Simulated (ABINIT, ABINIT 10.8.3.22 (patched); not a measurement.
# How slowly RPA converges: RbCl (Pm-3m)

How does the RPA correlation energy of RbCl (Pm-3m) approach its basis limit?

Program: ABINIT 10.8.3.22 (patched build). Level of theory: LDA and many-body steps on it, plane waves. Results are calculated unless marked as measured.

### 1. The structure

The structure is cubic, space group Pm-3m (No. 221). The conventional cell has a = 3.936 Å, b = 3.936 Å, c = 3.936 Å, α = 90.00°, β = 90.00°, γ = 90.00°. Nearest to Rb lie 8 Cl at 3.41 Å. Cl has 8 Rb at 3.41 Å nearest. Farther neighbours and most contacts between anions are not listed.

The cell and positions are those that the Materials Project relaxed with its own functionals (PBE, PBE+U or r2SCAN), kept fixed. This is not the form that RbCl usually takes at ambient conditions.

### 2. Empty states on the mesh, 2×2×2 mesh, 208 bands

This step: ABINIT 10.8.3.22 (patched build); DFT, LDA, plane waves, norm-conserving pseudopotentials.

The sums over transitions need many empty states on a uniform mesh; this step solves for them.

run.abi

```
acell 3*1.0 Angstrom
rprim 
  3.935970510000 0.000000000000 0.000000000000
  0.000000000000 3.935970510000 0.000000000000
  0.000000000000 0.000000000000 3.935970510000
ntypat 2
znucl 37 17
natom 2
typat 1 2
xred 
  0.000000000000 0.000000000000 0.000000000000
  0.500000000000 0.500000000000 0.500000000000
pp_dirpath "pseudos"
pseudos "Rb.upf, Cl.upf"
ecut 24
ngkpt 2 2 2
nshiftk 1
shiftk 0 0 0
kptopt 1
chksymbreak 0
iscf -2
irdden 1
istwfk *1
nband 208
nbdbuf 18
tolwfr 1e-09
nstep 60
prtvol 0
indata_prefix "in"
outdata_prefix "out"
tmpdata_prefix "tmp"
```

Run with:

```
$ abinit run.abi > log
```

Numbers of over 12 decimals in the logs are rounded to 6 here.

Output:

```text
.Version 10.8.3.22 of ABINIT. v10.8.2 released Aug 2026.

 Symmetries : space group Pm -3 m (#221); Bravais cP (primitive cubic)
[... echo of the input left out ...]
== DATASET  1 ==================================================================
-   mpi_nproc: 1, omp_nthreads: -1 (-1 if OMP is not activated)

--- !DatasetInfo
iteration_state: {dtset: 1, }
dimensions: {natom: 2, nkpt: 4, mband: 208, nsppol: 1, nspinor: 1, nspden: 1, mpw: 2360, }
cutoff_energies: {ecut:  24.0, pawecutdg:  -1.0, }
electrons: {nelect:   1.60000000E+01, charge:   0.00000000E+00, occopt:   1.00000000E+00, tsmear:   1.00000000E-02, }

 Real(R)+Recip(G) space primitive vectors, cartesian coordinates (Bohr,Bohr^-1):
 R(1)=  7.4379063  0.0000000  0.0000000  G(1)=  0.1344464  0.0000000  0.0000000
 R(2)=  0.0000000  7.4379063  0.0000000  G(2)=  0.0000000  0.1344464  0.0000000
 R(3)=  0.0000000  0.0000000  7.4379063  G(3)=  0.0000000  0.0000000  0.1344464
 Unit cell volume ucvol=  4.1148320E+02 bohr^3
 Angles (23,13,12)=  9.00000000E+01  9.00000000E+01  9.00000000E+01 degrees

 getcut: wavevector=  0.0000  0.0000  0.0000  ngfft=  36  36  36
         ecut(hartree)=     24.000   => boxcut(ratio)=   2.19473

--- Pseudopotential description ------------------------------------------------
- Rb Generated using ONCVPSP code by D. R. Hamann
- 37.00000   9.00000  180309                  znucl, zion, pspdat
12 -1012 2 -1 2226                            pspcod,pspxc,lmax,lloc,mmax
     nproj     2     2     2
  pspatm : epsatm=   34.43095479
         --- l  ekb(1:nproj) -->
             0    9.016699   -0.508289
             1    3.217695   -0.387021
             2    1.152608   -1.054299
 pspatm: atomic psp has been read  and splines computed

- Cl Generated using ONCVPSP code by D. R. Hamann
- 17.00000   7.00000  180309                  znucl, zion, pspdat
12 -1012 2 -1 1016                            pspcod,pspxc,lmax,lloc,mmax
     nproj     2     2     2
  pspatm : epsatm=    8.88507506
         --- l  ekb(1:nproj) -->
[...]
pspatm: atomic psp has been read  and splines computed

--------------------------------------------------------------------------------

================================================================================
 prteigrs : about to open file out_EIG
 Non-SCF case, kpt    1 (  0.00000  0.00000  0.00000), residuals and eigenvalues=
  2.46E-11  9.11E-10  5.04E-11  1.24E-10  6.44E-10  1.41E-10  5.46E-10  7.10E-10
  5.23E-10  4.60E-10  8.95E-10  4.77E-11  2.50E-10  6.33E-10  1.89E-11  5.93E-10
  2.47E-11  6.30E-10  9.09E-10  2.72E-11  3.27E-10  9.87E-10  2.32E-10  4.92E-10
[...]
-9.1673E-01 -4.6998E-01 -3.2537E-01 -3.2537E-01 -3.2537E-01 -2.0484E-02
 -2.0484E-02 -2.0484E-02  1.4930E-01  2.0090E-01  2.0090E-01  3.8104E-01
  3.8104E-01  3.8104E-01  4.8565E-01  4.8565E-01  5.6385E-01  5.6385E-01
[...]
4.3112E+00  4.3112E+00  4.3112E+00  4.4455E+00  4.4457E+00  4.4469E+00
  4.4507E+00  4.4517E+00  4.4689E+00  4.4691E+00  4.4699E+00  4.4710E+00
  4.4714E+00  4.4722E+00  4.4726E+00  4.4728E+00
 prteigrs : prtvol=0 or 1, do not print more k-points.

--- !ResultsGS
iteration_state: {dtset: 1, }
comment   : Summary of ground state results
lattice_vectors:
- [  7.4379063,   0.0000000,   0.0000000, ]
- [  0.0000000,   7.4379063,   0.0000000, ]
- [  0.0000000,   0.0000000,   7.4379063, ]
lattice_lengths: [   7.43791,    7.43791,    7.43791, ]
lattice_angles: [ 90.000,  90.000,  90.000, ] # degrees, (23, 13, 12)
lattice_volume:   4.1148320E+02
convergence: {deltae:  0.000E+00, res2:  0.000E+00, residm:  9.934E-10, diffor:  0.000E+00, }
etotal    :  -4.36502463E+01
entropy   :   0.00000000E+00
fermie    :  -1.69342842E-02
cartesian_stress_tensor: null
pressure_GPa: null
xred      :
- [  0.0000E+00,   0.0000E+00,   0.0000E+00, Rb]
- [  5.0000E-01,   5.0000E-01,   5.0000E-01, Cl]
cartesian_forces: null
force_length_stats: {min: null, max: null, mean: null, }

 Integrated electronic density in atomic spheres:
 ------------------------------------------------
 Atom  Sphere_radius  Integrated_density
[...]
================================================================================

 ----iterations are completed or convergence reached----

 Mean square residual over all n,k,spin=   37.496E-11; max=  99.337E-11
 reduced coordinates (array xred) for    2 atoms
       0.000000000000      0.000000000000      0.000000000000
       0.500000000000      0.500000000000      0.500000000000

 cartesian coordinates (angstrom) at end:
    1      0.000000     0.000000     0.000000
    2      1.967985     1.967985     1.967985
 length scales=  1.889726125908  1.889726125908  1.889726125908 bohr
              =  1.000000000000  1.000000000000  1.000000000000 angstroms
 prteigrs : about to open file out_EIG
 Eigenvalues (hartree) for nkpt=   4  k points:
 kpt#   1, nband=208, wtk=  0.12500, kpt=  0.0000  0.0000  0.0000 (reduced coord)
[...]
4.31124    4.31124    4.31124    4.44555    4.44568    4.44688    4.45066    4.45171
   4.46886    4.46913    4.46993    4.47099    4.47136    4.47224    4.47264    4.47275
 prteigrs : prtvol=0 or 1, do not print more k-points.

== END DATASET(S) ==============================================================
================================================================================

 -outvars: echo values of variables after computation  --------
            nband         208
             nkpt           4
          spgroup         221
 [... the other variables as echoed above ...]

 Calculation completed.
```

Run time: 70 s. Hardware: 1 MPI rank of Arm Neoverse V1, shared host; peak memory 0.1 GiB.

This step gave:

```yaml
gap: 4.523 eV
k_of_the_valence_top: 0.5, 0.5, 0
k_of_the_conduction_bottom: 0, 0, 0
least_direct_gap: 4.620 eV
k_points_computed: 4
lowest_point_of_the_top_converged_band_above_the_valence_top: 112.5577 eV
```

On this mesh the gap is 4.523 eV.

The density comes from a self-consistent run that is not shown.

### 3. RPA energy: 2×2×2 mesh, 37 bands, screening to 43.5 eV

The RPA dielectric matrix is built and inverted for each q.

This step: RPA screening on LDA, plane waves, norm-conserving pseudopotentials.

run.abi: that of step 2 with these lines changed.

```diff
@@ -20,10 +20,15 @@
 chksymbreak 0
-iscf -2
-irdden 1
 istwfk *1
-nband 208
-nbdbuf 18
-tolwfr 1e-09
-nstep 60
-prtvol 0
+occopt 1
+irdwfk 1
+optdriver 3
+nband 37
+ecuteps 1.6
+inclvkb 2
+awtr 1
+symchi 1
+gwcalctyp 1
+nfreqre 0
+nfreqim 8
+gwrpacorr 1
 indata_prefix "in"
```

Run with:

```
$ abinit run.abi > log
```

Output:

```text
.Version 10.8.3.22 of ABINIT. v10.8.2 released Aug 2026.

 Symmetries : space group Pm -3 m (#221); Bravais cP (primitive cubic)
[... echo of the input left out ...]
== DATASET  1 ==================================================================
-   mpi_nproc: 1, omp_nthreads: -1 (-1 if OMP is not activated)

--- !DatasetInfo
iteration_state: {dtset: 1, }
dimensions: {natom: 2, nkpt: 4, mband: 37, nsppol: 1, nspinor: 1, nspden: 1, mpw: 2360, }
cutoff_energies: {ecut:  24.0, pawecutdg:  -1.0, }
electrons: {nelect:   1.60000000E+01, charge:   0.00000000E+00, occopt:   1.00000000E+00, tsmear:   1.00000000E-02, }

 SCREENING: Calculation of the susceptibility and dielectric matrices

 Based on a program developped by R.W. Godby, V. Olevano, G. Onida, and L. Reining.
 Incorporated in ABINIT by V. Olevano, G.-M. Rignanese, and M. Torrent.
.Using double precision arithmetic ; gwpc =  8

[... cell and pseudopotentials left out ...]
--------------------------------------------------------------------------------

 ==== K-mesh for the wavefunctions ====
 Number of points in the irreducible wedge :     4
[... list of points left out ...]
 Together with 48 symmetry operations and time-reversal symmetry
 yields     8 points in the full Brillouin Zone.

 ==== Q-mesh for the screening function ====
 Number of points in the irreducible wedge :     4
[... list of points left out ...]
 Together with 48 symmetry operations and time-reversal symmetry
 yields     8 points in the full Brillouin Zone.

 setmesh: FFT mesh size selected  =    24x   24x   24
          total number of points  =        13824

 vcoul_init : cutoff-mode = AUXILIARY_FUNCTION
 q-points for optical limit:   1
     1)      0.000010    0.000020    0.000030

- screening: taking advantage of time-reversal symmetry
- Maximum band index for partially occupied states nbvw = 8
- Remaining bands to be divided among processors   nbcw = 29
- Number of bands treated by each node ~29

 Number of electrons calculated from density =   16.0000; Expected =   16.0000
 average of density, n =  0.038884
 r_s =    1.8311
 omega_plasma =   19.0213 [eV]

 calculating chi0 at frequencies [eV] :
  1    0.000000E+00    0.000000E+00
  2    0.000000E+00    1.343289E+03
  3    0.000000E+00    2.404413E+02
[...]
8    0.000000E+00    3.079585E+00
  9    0.000000E+00    5.512287E-01

--------------------------------------------------------------------------------
  q-point number  1        q = ( 0.000000, 0.000000, 0.000000) [r.l.u.]
--------------------------------------------------------------------------------
[... chi0 elements left out ...]
  [... further frequencies ...]

 For q-point:  0.000010 0.000020 0.000030
  dielectric constant =   3.1116
  dielectric constant without local fields =   3.5777

  Average fulfillment of the sum rule on Im[epsilon] for q-point    1 :     57.52  [%]
[... wings left out ...]
  q-point number  2        q = ( 0.500000, 0.000000, 0.000000) [r.l.u.]
--------------------------------------------------------------------------------
[... chi0 elements left out ...]
  [... further frequencies ...]

  Average fulfillment of the sum rule on Im[epsilon] for q-point    2 :     71.26  [%]

 [... 2 further q-points ...]
```

Elapsed: 3.3 s, on 1 MPI rank; peak memory 0.1 GiB.

Numbers from this step:

```yaml
eps_infinity_with_local_fields_on_this_mesh_along_the_program_s_q_direction: 3.112
the_same_without_local_fields: 3.578
plasma_frequency: 19.02 eV
plane_waves_in_the_screening_matrix: 33
rpa_correlation_energy: -7.290 eV
```

Local fields lower ε∞ by 13 %. On a Γ-centred mesh this coarse the value itself is usually too large, while a short band sum pulls it down.

### 4. RPA energy: 2×2×2 mesh, 72 bands, screening to 70.7 eV

run.abi: that of step 3 with these lines changed.

```diff
@@ -24,4 +24,4 @@
 optdriver 3
-nband 37
-ecuteps 1.6
+nband 72
+ecuteps 2.6
 inclvkb 2
```

Run with:

```
$ abinit run.abi > log
```

Output:

```text
.Version 10.8.3.22 of ABINIT. v10.8.2 released Aug 2026.

 Symmetries : space group Pm -3 m (#221); Bravais cP (primitive cubic)
[... echo of the input left out ...]
== DATASET  1 ==================================================================
-   mpi_nproc: 1, omp_nthreads: -1 (-1 if OMP is not activated)

--- !DatasetInfo
iteration_state: {dtset: 1, }
dimensions: {natom: 2, nkpt: 4, mband: 72, nsppol: 1, nspinor: 1, nspden: 1, mpw: 2360, }
cutoff_energies: {ecut:  24.0, pawecutdg:  -1.0, }
electrons: {nelect:   1.60000000E+01, charge:   0.00000000E+00, occopt:   1.00000000E+00, tsmear:   1.00000000E-02, }

 SCREENING: Calculation of the susceptibility and dielectric matrices

 Based on a program developped by R.W. Godby, V. Olevano, G. Onida, and L. Reining.
 Incorporated in ABINIT by V. Olevano, G.-M. Rignanese, and M. Torrent.
.Using double precision arithmetic ; gwpc =  8

[... cell and pseudopotentials left out ...]
--------------------------------------------------------------------------------

 ==== K-mesh for the wavefunctions ====
 Number of points in the irreducible wedge :     4
[...]
- Number of bands treated by each node ~64

 Number of electrons calculated from density =   16.0000; Expected =   16.0000
 average of density, n =  0.038884
 r_s =    1.8311
 omega_plasma =   19.0213 [eV]

 calculating chi0 at frequencies [eV] :
  1    0.000000E+00    0.000000E+00
  2    0.000000E+00    1.343289E+03
  3    0.000000E+00    2.404413E+02
[...]
8    0.000000E+00    3.079585E+00
  9    0.000000E+00    5.512287E-01

--------------------------------------------------------------------------------
  q-point number  1        q = ( 0.000000, 0.000000, 0.000000) [r.l.u.]
--------------------------------------------------------------------------------
[... chi0 elements left out ...]
  [... further frequencies ...]

 For q-point:  0.000010 0.000020 0.000030
  dielectric constant =   3.0986
  dielectric constant without local fields =   3.5830

  Average fulfillment of the sum rule on Im[epsilon] for q-point    1 :     73.78  [%]
[... wings left out ...]
  q-point number  2        q = ( 0.500000, 0.000000, 0.000000) [r.l.u.]
--------------------------------------------------------------------------------
[... chi0 elements left out ...]
  [... further frequencies ...]

  Average fulfillment of the sum rule on Im[epsilon] for q-point    2 :     80.79  [%]

 [... 2 further q-points ...]
```

It took 5.6 s on 1 MPI rank; peak memory 0.13 GiB.

Numbers from this step:

```
ε∞ with local fields, on this mesh, along the program's q direction : 3.099
the same without local fields                                       : 3.583
plasma frequency                                                    : 19.02 eV
plane waves in the screening matrix                                 : 81
RPA correlation energy                                              : -12.38 eV
```

### 5. RPA energy: 2×2×2 mesh, 126 bands, screening to 108.8 eV

run.abi: that of step 4 with these lines changed.

```diff
@@ -24,4 +24,4 @@
 optdriver 3
-nband 72
-ecuteps 2.6
+nband 126
+ecuteps 4
 inclvkb 2
```

Run with:

```
$ abinit run.abi > log
```

Output:

```text
.Version 10.8.3.22 of ABINIT. v10.8.2 released Aug 2026.

 Symmetries : space group Pm -3 m (#221); Bravais cP (primitive cubic)
[... echo of the input left out ...]
== DATASET  1 ==================================================================
-   mpi_nproc: 1, omp_nthreads: -1 (-1 if OMP is not activated)

--- !DatasetInfo
iteration_state: {dtset: 1, }
dimensions: {natom: 2, nkpt: 4, mband: 126, nsppol: 1, nspinor: 1, nspden: 1, mpw: 2360, }
cutoff_energies: {ecut:  24.0, pawecutdg:  -1.0, }
[...]
[... chi0 elements left out ...]
  [... further frequencies ...]

 For q-point:  0.000010 0.000020 0.000030
  dielectric constant =   3.0940
  dielectric constant without local fields =   3.5844

  Average fulfillment of the sum rule on Im[epsilon] for q-point    1 :     82.95  [%]
[... wings left out ...]
  q-point number  2        q = ( 0.500000, 0.000000, 0.000000) [r.l.u.]
--------------------------------------------------------------------------------
[... chi0 elements left out ...]
  [... further frequencies ...]

  Average fulfillment of the sum rule on Im[epsilon] for q-point    2 :     86.82  [%]

 [... 2 further q-points ...]
```

Elapsed: 13 s, on 1 MPI rank; peak memory 0.19 GiB.

This step gave:

```yaml
eps_infinity_with_local_fields_on_this_mesh_along_the_program_s_q_direction: 3.094
the_same_without_local_fields: 3.584
plasma_frequency: 19.02 eV
plane_waves_in_the_screening_matrix: 171
rpa_correlation_energy: -16.24 eV
```

### 6. RPA energy: 2×2×2 mesh, 190 bands, screening to 144.2 eV

run.abi: that of step 5 with these lines changed.

```diff
@@ -24,4 +24,4 @@
 optdriver 3
-nband 126
-ecuteps 4
+nband 190
+ecuteps 5.3
 inclvkb 2
```

Run with:

```
$ abinit run.abi > log
```

Output:

```text
.Version 10.8.3.22 of ABINIT. v10.8.2 released Aug 2026.

 Symmetries : space group Pm -3 m (#221); Bravais cP (primitive cubic)
[... echo of the input left out ...]
== DATASET  1 ==================================================================
-   mpi_nproc: 1, omp_nthreads: -1 (-1 if OMP is not activated)

--- !DatasetInfo
iteration_state: {dtset: 1, }
dimensions: {natom: 2, nkpt: 4, mband: 190, nsppol: 1, nspinor: 1, nspden: 1, mpw: 2360, }
cutoff_energies: {ecut:  24.0, pawecutdg:  -1.0, }
[...]
[... chi0 elements left out ...]
  [... further frequencies ...]

 For q-point:  0.000010 0.000020 0.000030
  dielectric constant =   3.0917
  dielectric constant without local fields =   3.5848

  Average fulfillment of the sum rule on Im[epsilon] for q-point    1 :     88.08  [%]
[... wings left out ...]
  q-point number  2        q = ( 0.500000, 0.000000, 0.000000) [r.l.u.]
--------------------------------------------------------------------------------
[... chi0 elements left out ...]
  [... further frequencies ...]

  Average fulfillment of the sum rule on Im[epsilon] for q-point    2 :     90.38  [%]

 [... 2 further q-points ...]
```

Run time: 30 s. Hardware: 1 MPI rank; peak memory 0.26 GiB.

Numbers from this step:

```yaml
eps_infinity_with_local_fields_on_this_mesh_along_the_program_s_q_direction: 3.092
the_same_without_local_fields: 3.585
plasma_frequency: 19.02 eV
plane_waves_in_the_screening_matrix: 251
rpa_correlation_energy: -18.28 eV
```

### 7. RPA energy: 2×2×2 mesh, 72 bands, screening to 136.1 eV, 2 frequencies

run.abi: that of step 6 with these lines changed.

```diff
@@ -24,4 +24,4 @@
 optdriver 3
-nband 190
-ecuteps 5.3
+nband 72
+ecuteps 5
 inclvkb 2
@@ -31,3 +31,3 @@
 nfreqre 0
-nfreqim 8
+nfreqim 2
 gwrpacorr 1
```

Run with:

```
$ abinit run.abi > log
```

Output:

```text
.Version 10.8.3.22 of ABINIT. v10.8.2 released Aug 2026.

 Symmetries : space group Pm -3 m (#221); Bravais cP (primitive cubic)
[... echo of the input left out ...]
== DATASET  1 ==================================================================
-   mpi_nproc: 1, omp_nthreads: -1 (-1 if OMP is not activated)

--- !DatasetInfo
iteration_state: {dtset: 1, }
dimensions: {natom: 2, nkpt: 4, mband: 72, nsppol: 1, nspinor: 1, nspden: 1, mpw: 2360, }
cutoff_energies: {ecut:  24.0, pawecutdg:  -1.0, }
[...]
[... chi0 elements left out ...]
  [... further frequencies ...]

 For q-point:  0.000010 0.000020 0.000030
  dielectric constant =   3.0907
  dielectric constant without local fields =   3.5830

  Average fulfillment of the sum rule on Im[epsilon] for q-point    1 :     70.54  [%]
[... wings left out ...]
  q-point number  2        q = ( 0.500000, 0.000000, 0.000000) [r.l.u.]
--------------------------------------------------------------------------------
[... chi0 elements left out ...]
  [... further frequencies ...]

  Average fulfillment of the sum rule on Im[epsilon] for q-point    2 :     78.45  [%]

 [... 2 further q-points ...]
```

Run time: 7.2 s. Hardware: 1 MPI rank; peak memory 0.14 GiB.

This step gave:

- ε∞ with local fields, on this mesh, along the program's q direction: 3.091
- the same without local fields: 3.583
- plasma frequency: 19.02 eV
- plane waves in the screening matrix: 251
- RPA correlation energy: -14.72 eV

### 8. The rungs together

Times are wall times on 1 MPI rank of Arm Neoverse V1, shared host, good to a factor of about two.

```tsv
bands	cutoff (eV)	plane waves	frequencies	E_c (eV/atom)	time
37	43.5	33	8	-3.645	3.3 s
72	70.7	81	8	-6.189	5.6 s
126	108.8	171	8	-8.121	13 s
190	144.2	251	8	-9.139	30 s
72	136.1	251	2	-7.358	7.2 s
```

### 9. Results

| Property | Result |
| --- | --- |
| 2×2×2 mesh, 37 bands, screening to 43.5 eV | -3.645 eV/atom |
| 2×2×2 mesh, 72 bands, screening to 70.7 eV | -6.189 eV/atom |
| 2×2×2 mesh, 126 bands, screening to 108.8 eV | -8.121 eV/atom |
| 2×2×2 mesh, 190 bands, screening to 144.2 eV | -9.139 eV/atom |
| limit by the two highest rungs | -11.07 eV/atom |

What this shows: Rows off the diagonal of bands and cutoff are checks and stay out of the ladder. The energy is still falling: −1.018 eV/atom over the last rung. A line in cutoff^(−3/2) puts the limit near -11.07 eV/atom, 21 % beyond the top rung; the pair below gives -10.25, so the estimate is rough. The value holds the valence electrons of these pseudopotentials alone, on one mesh; differences between structures converge far faster than the total.

[Paths, hosts, dates, memory and timing lines, banners, echoed tables and standing remarks are left out of the program output.]

[Logs are printed without paths, hosts, clocks, repeated set-up lines and the standing remarks that a program may print on its own settings, such as how far it seeks lower states.]

[Runs of the session that timed out or met a known fault of the program may be left out.]

[Hosts, paths, dates, database ids (printed as entryN), source tags and the programs' standing remarks are cut or masked in the printed files.]

[G0W0 gaps are taken among the corrected bands and points alone; a level outside them can change the order at an edge.]

[Where the unnamed code stands beside ABINIT at settings called matched, ABINIT's density can come from a denser mesh and the files from another edition; pairs whose starting gaps differed by over 0.03 eV were left out, so agreement reads better than it is.]
